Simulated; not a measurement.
# F_N in GaN (P6_3mc), charge +2, part 2 of 2

How does the lattice of GaN (P6_3mc) respond to F_N at charge +2, and which states lie at the filling edge? The model is a cell of 72 host atoms with 1 N taken out and 1 F put in.

Plane-wave PAW DFT, r2SCAN; relaxation and single points of a defect supercell at fixed charge in a uniform background.

So far: Set-up; Relaxation, r2SCAN.

## 3. Levels and charges at this geometry

Level of this step: plane-wave PAW DFT, r2SCAN; single point of a charged defect supercell on the structure relaxed with r2SCAN; PAW set soft_1.

Defect states can disperse in a cell of this size, so the energy is taken again at a 2×2×2 shifted mesh, on the relaxed structure. This run also reports how far each state near the gap is spread.

The sampling is now a 2×2×2 shifted mesh.

The input, qp2.point/input.yaml:

```yaml
crystal:
  checkpoint: "../qp2.relax.run"
  host: checkpoint
total_charge: 2
basis:
  ecutwfc: 500
  xc_grid: 2
hamiltonian:
  xc: r2scan
  pseudopotentials: { kind: paw, paw: { folder: soft_1 } }
kpoints:
  mp_grid: { grid: [2, 2, 2], shift: [0.5, 0.5, 0.5] }
scf:
  occupations: { method: fermi_dirac, width: 0.01 }
  max_iter: 100
output:
  forces: true
  eigenvalues: true
  charged_corrections:
    epsilon: [5.83, 5.83, 6.02]
    static_epsilon: [10.1, 10.1, 11.19]
    defect_position: [0.555556, 0.444444, 0.437947]
  eigenstates: { localisation: true }
  populations: true
  band_densities: [{ bands: [v1, v1] }, { bands: [c1, c1] }]
  write_density: true
  write_potential: true
  volumetric_format: npy
  elf: true
checkpoint:
  read: "../qp2.relax.run"
  write: "../qp2.point.run"
  compress: false
  write_wavefunctions: false
  write_every: 100000
```

Run with:

```console
> dft run input.yaml --threads 4 --pin off --max-ram 15073MiB --backend cpu --events-out ev --progress --plain --runs-dir out
```

Numbers of over 12 decimals in the logs are rounded to 6 here.

What it wrote:

```text
[...]
crystal.checkpoint: the structure is that of <dir>, a `relax` run, at its step 9: its result, under r2scan at a charge of 2 e; 72 atoms read, 0 with a starting moment; crystal.structure_sha256 for this input is
[...]
Crystal: 72 atoms, lattice volume = 818.845 Å³
Basis set: ecut = 500 eV, 20899 PW (Γ), exchange–correlation on 144×144×160 points (8 copies of the dense FFT grid, shifted against one another)
Bands: 396, of which v1, the nominal top of the filled ones, is band 324 counted from 1 (323 counted from 0)
Symmetry: 1 space group operations
[...]
k-points: 4 of 8 (time reversal used)
[...]
Stability of the state it starts from, as read at its close in the unpolarized treatment: not read negative (Ritz values of 1 − χ₀K, real part plus size of imaginary part, from 1.0 to 1.3, by its mixing steps under no symmetry)
[...]
SCF iter   7: F=-150795.335204 eV  HF=-150795.335204 eV  |F-HF|=3.43e-8  |Δ(HF+E_count)|=   1.27e-8  Δρ=3.36e-6  dr2=7.27e-8  dr2_τ=9.06e-9  ethr=1.54e-11  ⟨swp⟩=8.5  Hψ=11540  notcnv=0
SCF 1 converged in 7 iterations: F = -150795.335204 eV  dr2 = 7.27e-8
[...]
SCF converged after 7 iterations
Free energy (F): -150795.335204 eV
[...]
Internal energy: -150795.335204 eV  (E = F + TS)
E sigma→0 (E₀):  -150795.335204 eV
Fermi energy:    10.853542 eV
[...]
--- Forces (eV/Å), atoms counted from 1 ---
  atom   1  Ga    -0.01080820     0.00077728     0.00577781
  atom   2  Ga     0.00734779    -0.00902509     0.00712604
  atom   3  N      0.01922673    -0.00642445     0.00171445
  [... 7 atoms left out ...]
  atom  11  N      0.02159668     0.02184506    -0.00100994
  [... 14 atoms left out ...]
  atom  26  Ga     0.01398517    -0.01457834     0.01214277
  atom  27  N      0.00589017    -0.01280622    -0.00342028
  [... 5 atoms left out ...]
  atom  33  Ga     0.00323832    -0.00263053    -0.00187147
  atom  34  Ga     0.00684317    -0.00802136    -0.00699921
  atom  35  F     -0.02344248     0.01390046    -0.01739320
  [... 4 atoms left out ...]
  atom  40  N     -0.00958757     0.00580626    -0.00475950
  [... 2 atoms left out ...]
  atom  43  N     -0.00432223    -0.02558793    -0.00254679
  [... 14 atoms left out ...]
  atom  58  Ga     0.02168684    -0.00690278     0.01129356
  [... 14 atoms left out ...]
  max |Σ_I F_I| component: 7.18e-3 eV/Å
[...]
F Makov-Payne    = n/a  (the rows are of the electrons' constant alone; dft place-levels tells what screens the charge)
[...]
--- Band table (eV) ---
[...]
[... further k-points left out ...]
--- Löwdin populations: 72 sites ---
  site symbol       q [e]
     0     Ga     12.1218
     1     Ga     12.1224
     2      N      5.8014
  [... 7 atoms left out ...]
    10      N      5.8013
  [... 14 atoms left out ...]
    25     Ga     12.0646
    26      N      5.8017
  [... 5 atoms left out ...]
    32     Ga     12.0711
    33     Ga     12.0658
    34      F      7.4131
  [... 4 atoms left out ...]
    39      N      5.8030
  [... 2 atoms left out ...]
    42      N      5.8013
  [... 14 atoms left out ...]
    57     Ga     12.0646
  [... 14 atoms left out ...]
  spilling = 0.001693 (of n_electrons = 648.000000)
--- Band densities, each state counted as filled ---
  window                                       electrons  max residual (eV)  cut levels
  bands: [v1, v1]                               2.000000            8.6e-10           0
  bands: [c1, c1]                               2.000000             1.9e-4           0
```

Elapsed: 3.3 min, on 4 threads of Arm Neoverse V1, shared host; peak memory 7.2 GiB; 13 min of CPU time.

Under r2SCAN at a 2×2×2 shifted mesh the largest force component on this structure is 0.03 eV/Å.

States next to the filling edge at the first k-point, on the run's own zero (eigenstates.tsv). The participation number counts the atoms that a state is spread over, of 72; bands count from 0.

```csv
spin,band,energy (eV),occupation,participation,largest share on,share
both,318,8.738,2.00,40.5,N72,0.05
both,319,8.828,2.00,39.9,N47,0.05
both,320,8.842,2.00,41.5,N63,0.05
both,321,8.902,2.00,37.6,N12,0.05
both,322,9.096,2.00,42.3,N51,0.04
both,323,9.160,2.00,38.3,N23,0.05
both,324,12.855,0.00,25.6,F35,0.12
both,325,13.499,0.00,50.5,F35,0.06
both,326,13.935,0.00,50.3,Ga26,0.05
both,327,14.031,0.00,56.5,Ga34,0.04
both,328,14.252,0.00,51.8,Ga33,0.06
```

Under r2SCAN at the first k-point of a 2×2×2 shifted mesh, the highest filled state is spread over 38 of 72 atoms, and the lowest empty one, 3.69 eV above it, is spread over 26 of 72 atoms.

Valence electrons by atom (Löwdin), nearest atoms first, with the excess over far atoms of the same element, which can also hold differences between inequivalent host sites (the log counts sites from 0):

```csv
atom,distance from the centre (Å),electrons,excess
F35,0.03,7.413,-
Ga26,2.18,12.065,-0.064
Ga58,2.19,12.065,-0.064
Ga34,2.19,12.066,-0.063
Ga33,2.26,12.071,-0.058
N11,3.18,5.801,-0.004
N43,3.18,5.801,-0.004
N40,3.18,5.803,-0.003
```

Smooth density of the highest filled band in the ac plane at fractional y = 0.444, through the centre, with atoms of Ga and N and F within 0.45 Å of it.

Ten steps, logarithmic in the rise over the least value, from '0' (0.00 × 1e-2 Å⁻³) to '9' (4.63 × 1e-2 Å⁻³), each cell a mean:
```
422578786422478676312578786
412589997422589886312589997
311466565311355454211466565
100121122100121011100121022
010001210000001100000001210
233226741222115630122126741
455424532444213421344314532
455420002454310002355420013
344310002333200001233210002
122100000111100000111100000
000000000000000000000000000
000011111100000000000111111
100134443110002210001234442
100246553110013320001245553
000123221100000000000123221
000000000000000000000000000
011000000000000000000000000
233225641222111211122225641
455424532444225641344324532
455420002454311211344320013
343210001332100001233210002
111000000010000000011000000
000110011000110001000110011
212344244211243233212343244
```
Columns run along a (9.5 Å), rows up along c (10.4 Å). Atoms in or near the plane, at fractional coordinates: Ga at (0.22, 0.25), N at (0.22, 0.44), Ga at (0.22, 0.75), N at (0.22, 0.94), Ga at (0.56, 0.22), F at (0.56, 0.44), Ga at (0.56, 0.75), N at (0.56, 0.94), Ga at (0.89, 0.25), N at (0.89, 0.44), Ga at (0.89, 0.75), N at (0.89, 0.94).

Smooth density of the lowest empty band in the ac plane at fractional y = 0.444, through the centre, with atoms of Ga and N and F within 0.45 Å of it.

Values in units of 1e-2 Å⁻³, 13 rows by 16 columns, each cell a mean:
```
 0.1  0.1  0.2  1.3  1.2  0.1  0.1  0.1  0.7  0.8  0.1  0.1  0.0  0.9  1.5  0.3
 0.0  0.1  0.1  0.6  0.4  0.1  0.1  0.0  0.3  0.3  0.0  0.1  0.0  0.3  0.7  0.1
 0.1  0.1  0.1  0.0  0.2  0.2  0.1  0.1  0.0  0.0  0.1  0.1  0.2  0.2  0.0  0.1
 0.0  0.0  0.1  0.0  0.1  0.1  0.1  0.0  0.0  0.0  0.0  0.1  0.1  0.1 -0.1  0.1
 0.0  0.0  0.0  0.1  0.1  0.0  0.1  0.1  0.3  0.3  0.1  0.1  0.0  0.1  0.1  0.1
 0.3  0.4  0.1  0.0  0.1  0.5  1.5  1.5  1.0  0.9  1.4  1.4  0.6  0.1  0.0  0.1
 0.7  0.8  0.4  1.5  1.7  0.7  2.8  1.7  2.6  3.1  1.3  2.7  0.9  1.3  1.7  0.5
 0.6  0.6  0.7  2.2  3.4  0.4  1.6  0.8  4.6  5.4  0.6  1.5  0.4  2.6  2.6  0.9
 0.3  0.3  0.2  0.1  0.1  0.2  0.8  1.6  2.0  2.0  1.6  0.9  0.3  0.1  0.1  0.2
 0.1  0.1  0.1 -0.1  0.1  0.1  0.2  1.0  1.5  1.3  1.2  0.2  0.1  0.1 -0.1  0.1
 0.0  0.0  0.0  0.1  0.1  0.0  0.1  0.1  0.2  0.3  0.1  0.1  0.1  0.1  0.1  0.0
 0.0  0.0  0.1  0.1  0.1  0.1  0.1  0.0  0.0  0.0  0.0  0.1  0.1  0.1  0.1  0.1
 0.1  0.1  0.1  0.2  0.1  0.1  0.2  0.1  0.1  0.1  0.1  0.2  0.1  0.1  0.2  0.1
```
Columns run along a (9.5 Å), rows up along c (10.4 Å). Atoms in or near the plane, at fractional coordinates: Ga at (0.22, 0.25), N at (0.22, 0.44), Ga at (0.22, 0.75), N at (0.22, 0.94), Ga at (0.56, 0.22), F at (0.56, 0.44), Ga at (0.56, 0.75), N at (0.56, 0.94), Ga at (0.89, 0.25), N at (0.89, 0.44), Ga at (0.89, 0.75), N at (0.89, 0.94).

Valence density in the ac plane at fractional y = 0.444, through the centre, with atoms of Ga and N and F within 0.45 Å of it. It is the smooth field of the valence electrons, not physical close to the nuclei.

Ten steps, logarithmic in the rise over the least value, from '0' (0 e/Å³) to '9' (33 e/Å³), each cell a mean:
```
111134442111134442111134442
100135542100134542100134542
000123431000123431000123431
000012221000012211000012221
000024531000024531000024531
101148962101138972101138972
111137852111137852111137852
111112211111112221111112221
011000000011000000011000000
000000000000000000000000000
000000000000000000000000000
111112221100012220001112221
111134442100136652001134442
100134542100136752000134542
000123431000024431000123431
000012211000001110000012211
000024531000001110000014531
101148962100126641100138972
111137852111148972111137862
111112321111126742111112321
011000000011111111111000000
000000000000000000000000000
000000000000000000000000000
111112221111112221111112221
```
Columns run along a (9.5 Å), rows up along c (10.4 Å). Atoms in or near the plane, at fractional coordinates: Ga at (0.22, 0.25), N at (0.22, 0.44), Ga at (0.22, 0.75), N at (0.22, 0.94), Ga at (0.56, 0.22), F at (0.56, 0.44), Ga at (0.56, 0.75), N at (0.56, 0.94), Ga at (0.89, 0.25), N at (0.89, 0.44), Ga at (0.89, 0.75), N at (0.89, 0.94).

From the caveats of place-levels on the r2SCAN run of this state at a 2×2×2 shifted mesh, each cut to its opening words:

- charge +2: it parts from the run at its places by a charge that spreads by about 2.1 Å along one vector (1.4 Å or more is wide), by its potential at epsilon [5.83, 5.83, [...]
- charge +2: its alignment with the host at atomic sites is doubtful: the mean over the far sites moves by -0.0774 eV from their farther parts to their nearer, more than [...]

## 4. Summary of results

```yaml
charge: +2
total_moment: none, the run has no spin polarisation
energy_gained_in_the_first_finished_relaxation_of_this_state_as_set_up: 3.53 eV, from the randomly displaced start
largest_displacement_from_the_ideal_sites: 0.31 Å
neighbours_of_f35: Ga 2.17, Ga 2.17, Ga 2.19, Ga 2.29, N 3.16, N 3.16, N 3.16, N 3.17, N 3.17, N 3.18, N 3.18, N 3.19, N 3.19, Ga 3.21 Å
move_of_f35_off_its_site: 0.03 Å
highest_filled_state_at_the_first_k_point: spread over 38 of 72 atoms
lowest_empty_state_at_the_first_k_point: 3.69 eV above it, spread over 26 of 72 atoms
```

**Reading.** At charge +2 the cell relaxes by 3.53 eV from its start (a figure that depends in part on that start) in its first finished relaxation; after the last one (r2SCAN) atoms stand up to 0.31 Å from the ideal sites; at the first k-point the highest filled state is spread over 38 of 72 atoms and the lowest empty one lies 3.69 eV above it. place-levels (r2SCAN) holds charge +2 at 0 μB, and puts (+2/+1) at 2.28 eV (no change of the lowest state) above the valence top, with a gap of 2.35 eV. The energy fell by 3.534 eV from the randomly displaced start; against the sites as typed, Ga33 ends farthest off, by 0.31 Å, once the mean shift is taken out. Against a neutral run at the same places, place-levels reads the difference in charge as wide (2.14 Å where it is widest against the cell, wide from 1.43 Å); the carrier so read can be that of either run. Limits: r2SCAN makes the gap too small and tends to spread out bound carriers.

[Logs are printed without paths, hosts, clocks, repeated set-up lines and the standing remarks that a program may print on its own settings, such as how far it seeks lower states.]

[Hosts, paths, dates, database ids (printed as entryN), source tags and the programs' standing remarks are cut or masked in the printed files.]

[A defect's name tells the site on which it was built; relaxed atoms can leave that site.]

[For some hosts the program warned that the k-mesh of the response run may be too coarse for force constants and the static dielectric constant; such warnings are not shown here.]
